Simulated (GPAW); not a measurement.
# Core-hole calculation of the Zr L₃ edge in Zr on a Y site in YAlSi, part 3 of 3

What would an atomic-resolution core-loss or X-ray measurement see at and around this defect? System: Zr on a Y site in YAlSi.

GPAW 26.7.0; X-ray absorption from dipole matrix elements to empty bands, plane-wave PAW PBE.

So far. Step 5 (Spectrum with XCH, Zr atom 1): Main maxima below 26 eV (height): 1.0 eV (3.28) and 12.2 eV (0.57). At an L edge the dipole rule selects empty d (and weakly s) states on the absorber, and the strong line at the onset measures the empty part of its d band.

## Step 7: Spectrum with XCH, Si atom 9

The holes are 7.0 Å apart. The excited electron is kept in the cell, where it fills the lowest empty states and screens the hole. After the field has converged, empty bands are computed with the density fixed and the dipole matrix elements are summed.

The absorber has 4 Al at 2.64 to 2.72 Å, 1 Zr at 2.87 Å, 3 Y at 2.92 to 3.01 Å and 1 Y at 3.09 Å (9-fold; 2.9 Å from the defect atom).

The input, xas.py:

```python
import numpy as np
from ase import Atoms
from ase.parallel import parprint, paropen
from gpaw import GPAW, PW, FermiDirac, Mixer, MixerDif, setup_paths
from gpaw.test import gen
setup_paths.insert(0, '.')
gen('Si', name='fch1s', xcname='PBE', corehole=(1, 0, 1), write_xml=True)
from gpaw.mpi import world
world.barrier()

atoms = Atoms('ZrY5Si6Al6',
    cell=[[-3.99476, 0, -5.7085],
     [-5.99214, -5.14915, 0],
     [-5.99214, 5.14915, 0]],
    scaled_positions=[[0.7507463, 0.7262991, 0.1068773],
     [0.7522612, 0.0557504, 0.4459348],
     [0.749212, 0.386963, 0.7775882],
     [0.2488193, 0.2783835, 0.888876],
     [0.2507531, 0.6112058, 0.2223538],
     [0.2525803, 0.9440906, 0.5546126],
     [0.7508894, 0.0125806, 0.8201661],
     [0.7532801, 0.3578411, 0.1480969],
     [0.7481949, 0.6848644, 0.4754073],
     [0.2607081, 0.9778807, 0.1814712],
     [0.2507729, 0.3166434, 0.5162642],
     [0.240756, 0.6511849, 0.8553044],
     [0.9996482, 0.9988102, 0.002018],
     [0.0011693, 0.332252, 0.3340184],
     [0.9975648, 0.6659989, 0.669105],
     [0.5038279, 0.1646338, 0.1667055],
     [0.5001407, 0.4992913, 0.5012219],
     [0.5019461, 0.8309353, 0.8342688]],
    magmoms=[0.5, 0.0, 0.0, 0.0, 0.0, 0.0, 0.0, 0.0, 0.0, 0.0, 0.0, 0.0, 0.0, 0.0, 0.0, 0.0, 0.0, 0.0],
    pbc=True)
atoms.calc = calc = GPAW(legacy_gpaw=True, mode=PW(400, force_complex_dtype=True), xc='PBE', setups={8: 'fch1s'},
    kpts={'size': (3, 2, 2), 'gamma': True}, occupations=FermiDirac(0.1),
    charge=-1, mixer=MixerDif(0.05, 8, 50), maxiter=150,
    convergence={'density': 0.0001, 'eigenstates': 1e-6}, txt='scf.txt')
energy = atoms.get_potential_energy() + calc.get_reference_energy()
ef = calc.get_fermi_level()
out = dict(energy=energy, fermi=ef, forces=atoms.get_forces().tolist(), magmoms=atoms.get_magnetic_moments().tolist())
parprint(f'all-electron energy {energy:.4f} eV, Fermi level {ef:.4f} eV')
ev = np.array([[calc.get_eigenvalues(k, s) for k in range(len(calc.get_ibz_k_points()))] for s in range(calc.get_number_of_spins())])
out['homo'], out['lumo'], out['counts'] = ev[ev < ef].max(), ev[ev > ef].min(), sorted(set((ev < ef).sum((0, 2)).tolist()))
out['filled'] = (ev[:, 0] < ef).sum(1).tolist()

from ase.units import Ha
from gpaw.xas import dipole_matrix_elements
nb = int(calc.get_number_of_electrons() / 2) + 195
top, nb = nb, nb + 8 + nb // 12
nscf = calc.fixed_density(kpts={'size': (4, 3, 3), 'gamma': True}, nbands=nb,
    convergence={'bands': top, 'eigenstates': 5e-3}, maxiter=60, txt='nscf.txt')
cell = atoms.cell.array
ops = [cell.T @ U.T @ np.linalg.inv(cell.T) for U in nscf.wfs.kd.symmetry.op_scc]
E = np.arange(-6, 28, 0.1)
fwhm = np.interp(E, [4, 25], [0.9, 3.5])
Y, X, zero, highest = 0, 0, 1e9, 1e9
for spin in range(nscf.get_number_of_spins()):
    wfs = nscf.wfs
    mine = wfs.bd.get_slice()  # this rank's bands
    A = dipole_matrix_elements(wfs.setups[8])
    eps = np.zeros((wfs.kd.nibzkpts, nb))
    d = np.zeros((3, A.shape[1], wfs.kd.nibzkpts, nb), complex)
    for kpt in wfs.kpt_u:
        if kpt.s == spin and 8 in kpt.P_ani:
            eps[kpt.k, mine] = kpt.eps_n * Ha
            d[:, :, kpt.k, mine] = (kpt.weight * wfs.nspins / 2) ** 0.5 * np.inner(A, kpt.P_ani[8])
    world.sum(eps)
    world.sum(d)
    T = np.einsum('amkn,bmkn->abkn', d, d.conj()).real
    T = sum(np.einsum('ai,ijkn,bj->abkn', R, T, R) for R in ops) / len(ops)
    empty = eps > ef
    zero, highest = min(zero, eps[empty].min()), min(highest, eps[:, top - 1].min())
    lines = [(eps, T, empty)] if spin == 0 else lines + [(eps, T, empty)]
for eps, T, empty in lines:
    f = np.einsum('aakn->akn', T).reshape(3, -1)
    x = eps.ravel() - zero
    w = np.interp(x, E, fwhm) / 2.35482
    g = np.exp(-0.5 * ((E[:, None] - x) / w) ** 2) / (w * (2 * np.pi) ** 0.5)
    Y = Y + (f * empty.ravel()) @ g.T
    X = X + (f * ~empty.ravel()) @ g.T
out.update(E=E.round(2).tolist(), xas=Y.tolist(), xes=X.tolist(), zero=zero, valid=highest - zero, nk=len(eps), nb=nb)
for i in range(0, len(E), 10):
    parprint(f'{E[i]:7.2f}', *(f'{v:10.3e}' for v in Y[:, i]))
import json
with paropen('out.json', 'w') as f:
    json.dump(out, f)
```

On the command line:

```console
$ OMP_NUM_THREADS=1 mpirun -n 4 gpaw python xas.py
```

Numbers of over 12 decimals in the logs are rounded to 6 here.

Output:

```text
Input parameters:
  charge: -1
  convergence: {density: 0.0001,
                eigenstates: 1e-06}
  kpts: {gamma: True,
         size: (3, 2, 2)}
  maxiter: 150
  mixer: {backend: pulay,
          beta: 0.05,
          method: difference,
          nmaxold: 8,
          weight: 50}
  mode: {ecut: 400.0,
         force_complex_dtype: True,
         name: pw}
  occupations: {fixmagmom: False,
[...]
3s:      -0.832019    -0.832268
3p:      -0.528006    -0.528057
*d:                   -0.145245
*f:                   -0.019937
-------------------------------
all-electron energy -643550.7906 eV, Fermi level 8.0834 eV
  -6.00  1.107e-60  6.663e-61  5.990e-61
  -5.00  3.090e-44  1.795e-44  1.481e-44
  -4.00  9.421e-31  5.282e-31  3.987e-31
  -3.00  3.179e-20  1.719e-20  1.186e-20
[...]
26.00  7.000e-06  8.961e-06  7.123e-06
  27.00  7.017e-06  8.919e-06  7.066e-06
[key lines of the parts left out:]
Converged after 21 iterations.
Dipole moment: (-1.231261, -2.065007, -0.252806) |e|*Ang
Free energy:   -123.165120
Fermi level: 8.08338
```

Run time: 9.4 min. Hardware: 4 MPI ranks of Arm Neoverse V1, shared host; peak memory 1.1 GiB; 37 min of CPU time.

The Si K spectrum, Si atom 9, excited-electron core hole (neutral cell) (energy from the lowest empty level; intensity scaled to a mean of 1 over the first 20 eV):

```
E (eV)  isotropic  ε ∥ x  ε ∥ y  ε ∥ z
  -2.0       0.00   0.00   0.00   0.00
  -1.5       0.00   0.00   0.00   0.00
  -1.0       0.00   0.01   0.00   0.00
  -0.5       0.08   0.13   0.06   0.04
   0.0       0.40   0.65   0.28   0.28
   0.5       0.69   1.02   0.43   0.63
   1.0       0.71   0.90   0.49   0.72
   1.5       0.71   0.83   0.56   0.73
   2.0       0.82   1.00   0.70   0.75
   2.5       0.98   1.18   0.98   0.79
   3.0       1.17   1.31   1.25   0.96
   3.5       1.34   1.32   1.34   1.36
   4.0       1.50   1.32   1.43   1.74
   4.5       1.68   1.49   1.87   1.68
   5.0       1.74   1.65   2.14   1.43
   5.5       1.47   1.38   1.67   1.37
   6.0       1.21   1.05   1.19   1.38
   6.5       1.22   1.13   1.09   1.43
   7.0       1.30   1.32   1.13   1.46
   7.5       1.31   1.36   1.20   1.37
   8.0       1.29   1.30   1.31   1.25
   8.5       1.24   1.19   1.35   1.17
   9.0       1.17   1.11   1.29   1.10
   9.5       1.08   1.07   1.16   1.02
  10.0       1.02   1.05   1.05   0.95
  10.5       1.01   1.09   0.99   0.94
  11.0       1.00   1.11   0.94   0.94
  11.5       0.95   1.08   0.88   0.90
  12.0       0.90   1.06   0.79   0.84
  12.5       0.85   1.06   0.70   0.80
  13.0       0.83   1.04   0.65   0.80
  13.5       0.81   1.01   0.63   0.80
  14.0       0.79   0.96   0.63   0.78
  14.5       0.77   0.90   0.64   0.77
  15.0       0.76   0.86   0.65   0.76
  15.5       0.76   0.83   0.68   0.76
  16.0       0.77   0.82   0.71   0.77
  16.5       0.77   0.81   0.72   0.77
  17.0       0.77   0.80   0.73   0.77
  17.5       0.77   0.77   0.74   0.78
  18.0       0.77   0.74   0.77   0.80
  18.5       0.78   0.71   0.81   0.82
  19.0       0.80   0.70   0.84   0.84
  19.5       0.81   0.71   0.87   0.86
  20.0       0.82   0.72   0.87   0.87
  20.5       0.82   0.73   0.86   0.88
  21.0       0.82   0.73   0.85   0.90
  21.5       0.82   0.71   0.86   0.91
  22.0       0.82   0.69   0.87   0.91
  22.5       0.82   0.68   0.89   0.90
  23.0       0.82   0.67   0.91   0.87
  23.5       0.81   0.68   0.92   0.84
  24.0       0.81   0.70   0.92   0.80
  24.5       0.80   0.71   0.92   0.77
  25.0       0.79   0.71   0.92   0.75
  25.5       0.79   0.72   0.92   0.73
  26.0       0.79   0.71   0.91   0.73
```

Main maxima below 24 eV (height): 4.9 eV (1.75), 7.3 eV (1.31) and 21.4 eV (0.82). A K edge sees empty p states on the absorber.

The total-energy difference is 1835.65 eV. The tabulated edge of the element is 1839 eV. The functional leaves an error of a few eV in such absolute values.

## Step 8: Spectrum with XCH, Si atom 11

The holes are 7.0 Å apart. The excited electron is kept in the cell, where it fills the lowest empty states and screens the hole. After the field has converged, empty bands are computed with the density fixed and the dipole matrix elements are summed.

The absorber has 2 Al at 2.66 Å, 2 Al at 2.66 Å, 2 Y at 2.91 Å and 3 Y at 3.03 Å (9-fold; 5.0 Å from the defect atom).

Changes to xas.py since step 7:

```diff
@@ -34,3 +34,3 @@
     pbc=True)
-atoms.calc = calc = GPAW(legacy_gpaw=True, mode=PW(400, force_complex_dtype=True), xc='PBE', setups={8: 'fch1s'},
+atoms.calc = calc = GPAW(legacy_gpaw=True, mode=PW(400, force_complex_dtype=True), xc='PBE', setups={10: 'fch1s'},
     kpts={'size': (3, 2, 2), 'gamma': True}, occupations=FermiDirac(0.1),
@@ -60,3 +60,3 @@
     mine = wfs.bd.get_slice()  # this rank's bands
-    A = dipole_matrix_elements(wfs.setups[8])
+    A = dipole_matrix_elements(wfs.setups[10])
     eps = np.zeros((wfs.kd.nibzkpts, nb))
@@ -64,5 +64,5 @@
     for kpt in wfs.kpt_u:
-        if kpt.s == spin and 8 in kpt.P_ani:
+        if kpt.s == spin and 10 in kpt.P_ani:
             eps[kpt.k, mine] = kpt.eps_n * Ha
-            d[:, :, kpt.k, mine] = (kpt.weight * wfs.nspins / 2) ** 0.5 * np.inner(A, kpt.P_ani[8])
+            d[:, :, kpt.k, mine] = (kpt.weight * wfs.nspins / 2) ** 0.5 * np.inner(A, kpt.P_ani[10])
     world.sum(eps)
```

Output:

```text
Input parameters:
  charge: -1
  convergence: {density: 0.0001,
                eigenstates: 1e-06}
  kpts: {gamma: True,
         size: (3, 2, 2)}
  maxiter: 150
  mixer: {backend: pulay,
          beta: 0.05,
          method: difference,
          nmaxold: 8,
          weight: 50}
  mode: {ecut: 400.0,
         force_complex_dtype: True,
         name: pw}
  occupations: {fixmagmom: False,
[...]
3s:      -0.832019    -0.832268
3p:      -0.528006    -0.528057
*d:                   -0.145245
*f:                   -0.019937
-------------------------------
all-electron energy -643550.9171 eV, Fermi level 8.0787 eV
  -6.00  9.847e-61  1.144e-60  2.266e-61
  -5.00  3.011e-44  2.825e-44  6.544e-45
  -4.00  1.005e-30  7.658e-31  2.095e-31
  -3.00  3.681e-20  2.313e-20  7.503e-21
[...]
26.00  6.944e-06  8.690e-06  6.753e-06
  27.00  6.842e-06  8.464e-06  6.461e-06
[key lines of the parts left out:]
Converged after 21 iterations.
Dipole moment: (-0.994874, -1.922744, -0.215209) |e|*Ang
Free energy:   -123.285789
Fermi level: 8.07873
```

Run time: 10 min. Hardware: 4 MPI ranks; peak memory 1.1 GiB; 40 min of CPU time.

The Si K spectrum, Si atom 11, excited-electron core hole (neutral cell) (energy from the lowest empty level; intensity scaled to a mean of 1 over the first 20 eV):

```
E (eV)  isotropic  ε ∥ x  ε ∥ y  ε ∥ z
  -2.0       0.00   0.00   0.00   0.00
  -1.4       0.00   0.00   0.00   0.00
  -0.8       0.02   0.03   0.01   0.01
  -0.2       0.27   0.46   0.21   0.13
   0.4       0.67   1.05   0.50   0.47
   1.0       0.62   0.75   0.43   0.67
   1.6       0.60   0.68   0.43   0.70
   2.2       0.78   1.04   0.58   0.73
   2.8       1.02   1.16   1.03   0.88
   3.4       1.28   1.24   1.18   1.41
   4.0       1.52   1.36   1.28   1.93
   4.6       1.60   1.50   1.37   1.91
   5.2       1.72   1.71   1.89   1.56
   5.8       1.43   1.23   1.75   1.33
   6.4       1.22   1.00   1.33   1.32
   7.0       1.27   1.20   1.23   1.39
   7.6       1.29   1.33   1.27   1.29
   8.2       1.29   1.30   1.39   1.17
   8.8       1.22   1.17   1.39   1.10
   9.4       1.11   1.08   1.26   1.00
  10.0       1.03   1.05   1.10   0.93
  10.6       1.02   1.12   1.02   0.93
  11.2       1.02   1.18   0.96   0.93
  11.8       0.96   1.16   0.84   0.87
  12.4       0.89   1.13   0.72   0.83
  13.0       0.86   1.10   0.65   0.83
  13.6       0.83   1.04   0.62   0.83
  14.2       0.80   0.96   0.62   0.81
  14.8       0.77   0.90   0.63   0.78
  15.4       0.76   0.86   0.64   0.78
  16.0       0.76   0.84   0.67   0.79
  16.6       0.77   0.82   0.69   0.79
  17.2       0.76   0.80   0.71   0.78
  17.8       0.77   0.76   0.74   0.80
  18.4       0.78   0.72   0.79   0.83
  19.0       0.81   0.71   0.85   0.87
  19.6       0.84   0.73   0.88   0.90
  20.2       0.85   0.75   0.89   0.92
  20.8       0.86   0.75   0.90   0.94
  21.4       0.87   0.74   0.91   0.95
  22.0       0.87   0.72   0.94   0.96
  22.6       0.87   0.71   0.97   0.94
  23.2       0.86   0.71   0.99   0.90
  23.8       0.85   0.71   0.99   0.85
  24.4       0.83   0.72   0.97   0.79
  25.0       0.80   0.73   0.94   0.75
  25.6       0.78   0.72   0.91   0.71
  26.2       0.76   0.71   0.89   0.69
```

Main maxima below 24 eV (height): 0.6 eV (0.69), 5.2 eV (1.72), 7.8 eV (1.29) and 22.2 eV (0.87). 

The total-energy difference is 1835.52 eV.

## Step 9: The sites side by side

```
atom                                                                                                          surroundings  onset shift (eV)  energy of the highest intensity below 24 eV
   9  4 Al at 2.64 to 2.72 Å, 1 Zr at 2.87 Å, 3 Y at 2.92 to 3.01 Å and 1 Y at 3.09 Å (9-fold; 2.9 Å from the defect atom)             +0.00                                          4.9
  11                  2 Al at 2.66 Å, 2 Al at 2.66 Å, 2 Y at 2.91 Å and 3 Y at 3.03 Å (9-fold; 5.0 Å from the defect atom)             -0.13                                          5.2
```

On one energy scale, from the first site's zero:

```
E (eV)  atom 9  atom 11
  -2.0    0.00     0.00
  -1.0    0.00     0.01
   0.0    0.40     0.53
   1.0    0.71     0.59
   2.0    0.82     0.75
   3.0    1.17     1.14
   4.0    1.50     1.54
   5.0    1.74     1.72
   6.0    1.21     1.26
   7.0    1.30     1.28
   8.0    1.29     1.29
   9.0    1.17     1.16
  10.0    1.02     1.02
  11.0    1.00     1.02
  12.0    0.90     0.92
  13.0    0.83     0.85
  14.0    0.79     0.80
  15.0    0.76     0.76
  16.0    0.77     0.76
  17.0    0.77     0.76
  18.0    0.77     0.77
  19.0    0.80     0.82
  20.0    0.82     0.85
  21.0    0.82     0.87
  22.0    0.82     0.87
  23.0    0.82     0.87
  24.0    0.81     0.84
  25.0    0.79     0.80
  26.0    0.79     0.76
```

## Step 10: Results

* absorber and edge: Zr L₃, atom 1 of the ground-state input (counted from 1)
* surroundings: 2 Si at 2.87 Å, 2 Si at 2.94 Å, 1 Si at 2.95 Å and 4 Al at 3.12 Å (9-fold; the defect atom itself)
* highest intensity below 24 eV: 1.0 eV above the zero, height 3.28

In words: The Zr L₃ edge of atom 1, with 2 Si at 2.87 Å, 2 Si at 2.94 Å, 1 Si at 2.95 Å and 4 Al at 3.12 Å (9-fold; the defect atom itself), has its highest intensity of the first 24 eV at 1.0 eV above the zero, 3.3 times the mean level of the first 20 eV (Gaussian full width 1.57 eV up to 4 eV, rising linearly to 3.5 eV at 25 eV). The Si K spectra of the 2 sites differ in shape by up to 5 % r.m.s. after the best shift, and their zeros spread over 0.13 eV. At the Zr L₃ edge of atom 1 polarisation matters most near 1.6 eV, where the curves differ by 0.5 on this scale. The hole lies in one spin channel, while the script sums the empty states of both and takes the lower zero; where the two channels are split, this blurs and shifts the curve. Only the L₃ part is meant: spin–orbit coupling of the core level isn't computed and the L₂ copy isn't added. The script folds with a Gaussian, whereas the core hole's own line is a Lorentzian, so the onset is too steep and the first peak too high. The starting moments shrank to 0.00 μB or less, so this is hardly a magnetic state. In so small a cell the defects form an ordered array, and no site is far from one. The mesh is coarse (0.29 Å⁻¹ between points), so small maxima may be mesh ripples. Lifetime broadening is put in by hand, and intensities beyond about 20 eV depend on it and on the partial waves; weight that the partial waves miss at high energy is lost.

[Banner, clock and machine lines of the logs are left out without a mark of their own.]

[Logs are printed without paths, hosts, clocks, repeated set-up lines and the standing remarks that a program may print on its own settings, such as how far it seeks lower states.]

[Hosts, paths, dates, database ids (printed as entryN), source tags and the programs' standing remarks are cut or masked in the printed files.]

[Lists of maxima count a maximum above −3 eV only where it reaches 4 % of the highest in the window and stands out from its surroundings by 2 % of it (1.5 % where it reaches 55 %); shoulders and weaker maxima are passed over, and of the rest the first, up to two pre-edge ones and the few strongest are named.]
